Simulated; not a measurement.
# G0W0 on several functionals: FeAs2 (Lollingite)

How much of the starting functional survives in the G0W0 gap of FeAs2 (Lollingite)?

Method: G0W0 on several functionals, plane waves, PAW.

Most raw output is cut from this account.

In doubt: one-shot GW on d or f shells is unsure, so the values of those runs are not to be relied on; masses and optical values from hybrid runs of this build are listed as unsure (steps 3, 4), which bears on the screening that GW takes from such a start.

**1. Starting point**

It takes space group Pnnm (No. 58, orthorhombic). The conventional cell has a = 5.301 Å, b = 5.986 Å, c = 2.882 Å, α = 90.00°, β = 90.00°, γ = 90.00°. Nearest to Fe lie 6 As at 2.36 to 2.39 Å. Nearest to As lie 3 Fe at 2.36 to 2.39 Å and 1 As at 2.49 Å. Farther neighbours are not listed.

The cell and positions come from the Crystallography Open Database and are kept as given unless a step says otherwise.

**2. G0W0 on r2SCAN**

Now the one-shot GW correction: screening in the RPA, then the self-energy of the levels asked for. This step takes hard PAW files.

This step: G0W0 on r2SCAN, plane waves, PAW.

Contents of input.yaml:

```yaml
crystal:
  lattice:
    - [5.3012, 0.0, 0.0]
    - [0.0, 5.9858, 0.0]
    - [0.0, 0.0, 2.8822]
  atoms:
    - { symbol: Fe, position: [0.0, 0.0, 0.0] }
    - { symbol: Fe, position: [0.5, 0.5, 0.5] }
    - { symbol: As, position: [0.1763, 0.3624, 0.0] }
    - { symbol: As, position: [0.8237, 0.6376, 0.0] }
    - { symbol: As, position: [0.6763, 0.1376, 0.5] }
    - { symbol: As, position: [0.3237, 0.8624, 0.5] }
kpoints:
  mp_grid: { grid: [4, 4, 6] }
hamiltonian:
  xc: r2scan
  pseudopotentials: { kind: paw, source: dft }
scf:
  occupations: { method: fixed }
gw:
  n_empty_bands: 543
  ecut_chi: 190.0
  qp_bands: [v2, c2]
  qp_kpoints: band_edges
  screening: { model: contour_deformation }
```

Started as:

```sh
> dft run input.yaml --threads 4 --pin off --max-ram 138240MiB --backend cuda --events-out ev --progress --plain --runs-dir out --devices 1 --max-vram 26GiB
```

It took 4.1 min on 1 × NVIDIA H100 80GB HBM3 (shared by 3 runs) with 4 threads of AMD EPYC 7R13 (Zen 3), shared host; peak memory 5.9 GiB; 8 min of CPU time.

Numbers from this step:

| Property | Result |
| --- | --- |
| bands summed | 589 |
| RPA ε∞ on this mesh (eigenvalues) | 20.28, 20.92, 24.06 |
| plane waves in the screening matrix | 549 |
| q-points in the mesh | 96 |
| G0W0 gap on the mesh | 0.5470 eV |
| k of the valence top | 0, 0.25, 0.1667 |
| k of the conduction bottom | 0, 0, 0.1667 |
| starting gap on the mesh | 0.5980 eV |
| Z at the valence top | 0.6565 |
| Z at the conduction bottom | 0.7006 |
| least direct G0W0 gap on the computed points | 0.7270 eV |

The gap on the mesh goes from 0.60 eV to 0.55 eV, a correction of −0.05 eV, though a band edge has moved to another state.

**3. G0W0 on HSE06**

One-shot GW remembers its start. Another functional's orbitals and levels show by how much.

This step: G0W0 on HSE06, plane waves, PAW.

Edit input.yaml of step 2 so:

```diff
@@ -15,3 +15,3 @@
 hamiltonian:
-  xc: r2scan
+  xc: hse06
   pseudopotentials: { kind: paw, source: dft }
```

Run time: 5.6 min. Hardware: 1 × NVIDIA H100 80GB HBM3 (shared by 3 runs) with 4 threads; peak memory 5.9 GiB; 9.3 min of CPU time.

This step gave:

```
bands summed                                 : 589
RPA ε∞ on this mesh (eigenvalues)            : 14.17, 14.77, 14.99
plane waves in the screening matrix          : 549
q-points in the mesh                         : 96
G0W0 gap on the mesh                         : 0.9149 eV
k of the valence top                         : 0, 0, 0
k of the conduction bottom                   : 0, 0, 0.1667
starting gap on the mesh                     : 1.521 eV
Z at the valence top                         : 0.6975
Z at the conduction bottom                   : 0.7409
least direct G0W0 gap on the computed points : 0.9729 eV
```

Against the run with 4×4×6 mesh, 543 empty bands, screening to 190 eV, hard PAW files on r2SCAN, the gap moves by +0.37 eV, while the start moved by +0.92 eV.

**4. G0W0 on PBE0**

This step: G0W0 on PBE0, plane waves, PAW.

Edit input.yaml of step 3 so:

```diff
@@ -15,3 +15,3 @@
 hamiltonian:
-  xc: hse06
+  xc: pbe0
   pseudopotentials: { kind: paw, source: dft }
```

Elapsed: 6.3 min, on 1 × NVIDIA H100 80GB HBM3 (shared by 3 runs) with 4 threads; peak memory 5.9 GiB.

This step gave:

| Quantity | Value |
| --- | --- |
| bands summed | 589 |
| RPA ε∞ on this mesh (eigenvalues) | 12.04, 12.66, 12.76 |
| plane waves in the screening matrix | 549 |
| G0W0 gap on the mesh | 1.089 eV |
| k of the valence top | 0, 0, 0 |
| k of the conduction bottom | 0, 0, 0.1667 |
| starting gap on the mesh | 2.224 eV |
| least direct G0W0 gap on the computed points | 1.145 eV |

Against the run with 4×4×6 mesh, 543 empty bands, screening to 190 eV, hard PAW files on HSE06, the gap moves by +0.17 eV, while the start moved by +0.70 eV.

**5. Side by side**

All on the 4×4×6 mesh with 543 empty bands and screening to 190 eV. Times are wall times on 1 × NVIDIA H100 80GB HBM3 (shared by 3 runs) with 4 threads of AMD EPYC 7R13 (Zen 3), shared host, good to a factor of about two.

```
 start  starting gap (eV)  shift (eV)  G0W0 gap (eV)  RPA ε∞ (harmonic mean)  Z (valence, conduction)     time
r2SCAN               0.60       −0.05           0.55                   21.64               0.66, 0.70  4.1 min
 HSE06               1.52       −0.61           0.91                   14.64               0.70, 0.74  5.6 min
  PBE0               2.22       −1.14           1.09                   12.48               0.72, 0.76  6.3 min
```

How the two edges are built up, in eV (the quasiparticle level is the starting level plus Σx plus Σc less Vxc):

```
   run               edge  start      Σx     Σc     Vxc     Z     QP
r2SCAN        valence top  14.25  -33.02   4.52  -29.15  0.66  14.90
r2SCAN  conduction bottom  15.12  -19.38  -3.44  -23.15  0.70  15.45
 HSE06        valence top  13.45  -32.85   4.21  -29.78  0.70  14.59
 HSE06  conduction bottom  15.47  -17.44  -4.21  -21.68  0.74  15.50
  PBE0        valence top  13.06  -32.80   4.11  -30.10  0.72  14.47
  PBE0  conduction bottom  15.80  -17.29  -4.16  -21.21  0.76  15.56
```

For a hybrid start, Vxc holds its share of exact exchange. Where G0W0 reorders the edges (r2SCAN, HSE06 and PBE0), the two states listed lie further apart at the start than the starting gap.

**6. Summary of results**

| Property | Result |
| --- | --- |
| G0W0@r2SCAN | 0.55 eV (start 0.60 eV) |
| G0W0@HSE06 | 0.91 eV (start 1.52 eV) |
| G0W0@PBE0 | 1.09 eV (start 2.22 eV) |
| known limits | not at the basis limit; no spin polarisation; d states lean on the start; no spin-orbit coupling; coarse k mesh |

The starting gaps span 1.63 eV and the G0W0 gaps 0.54 eV. Between r2SCAN and PBE0, 0.54 eV of the 1.63 eV survives, 33 %. PBE0 screens less than r2SCAN (ε∞ 12.48 against 21.64). Of the 0.54 eV by which its G0W0 gap is higher, the correlation part gives −0.31 eV, and exchange with the one-particle terms, which follow the orbitals, +0.85 eV. On HSE06 and PBE0 the correction is negative: that start lies above its own G0W0 value. The smallest correction, −0.05 eV, is on r2SCAN, the start nearest to reproducing itself. Bands and cutoff are finite, so the gap is not at the basis limit. The miss can reach some tenths of an eV and take either sign; the mesh is an error of its own. The 4×4×6 mesh is coarse for this cell (its supercell is 17 Å along the shortest edge). The RPA ε∞ on it, from the r2SCAN start, is 20.28, 20.92 and 24.06; such meshes misread the long-range screening, most where the gap is narrow. The program warns that the mesh is coarse for exact exchange, which bears on the hybrid start's gap. The runs have no spin polarisation. For a closed low-spin shell that is the natural state; where a d or f shell is open it is a constraint, and the gap is then not the crystal's own. With d states at the gap, one-shot GW leans hard on its start. The many-body steps are scalar-relativistic: spin-orbit coupling is not in them.

[Paths, hosts, dates, memory and timing lines, banners, echoed tables and standing remarks are left out of the program output.]

[Logs are printed without paths, hosts, clocks, repeated set-up lines and the standing remarks that a program may print on its own settings, such as how far it seeks lower states.]

[Runs of the session that timed out or met a known fault of the program may be left out.]

[Cells called generated may have been cut or substituted from an entry of the Crystallography Open Database or the Materials Project.]

[Hosts, paths, dates, database ids (printed as entryN), source tags and the programs' standing remarks are cut or masked in the printed files.]
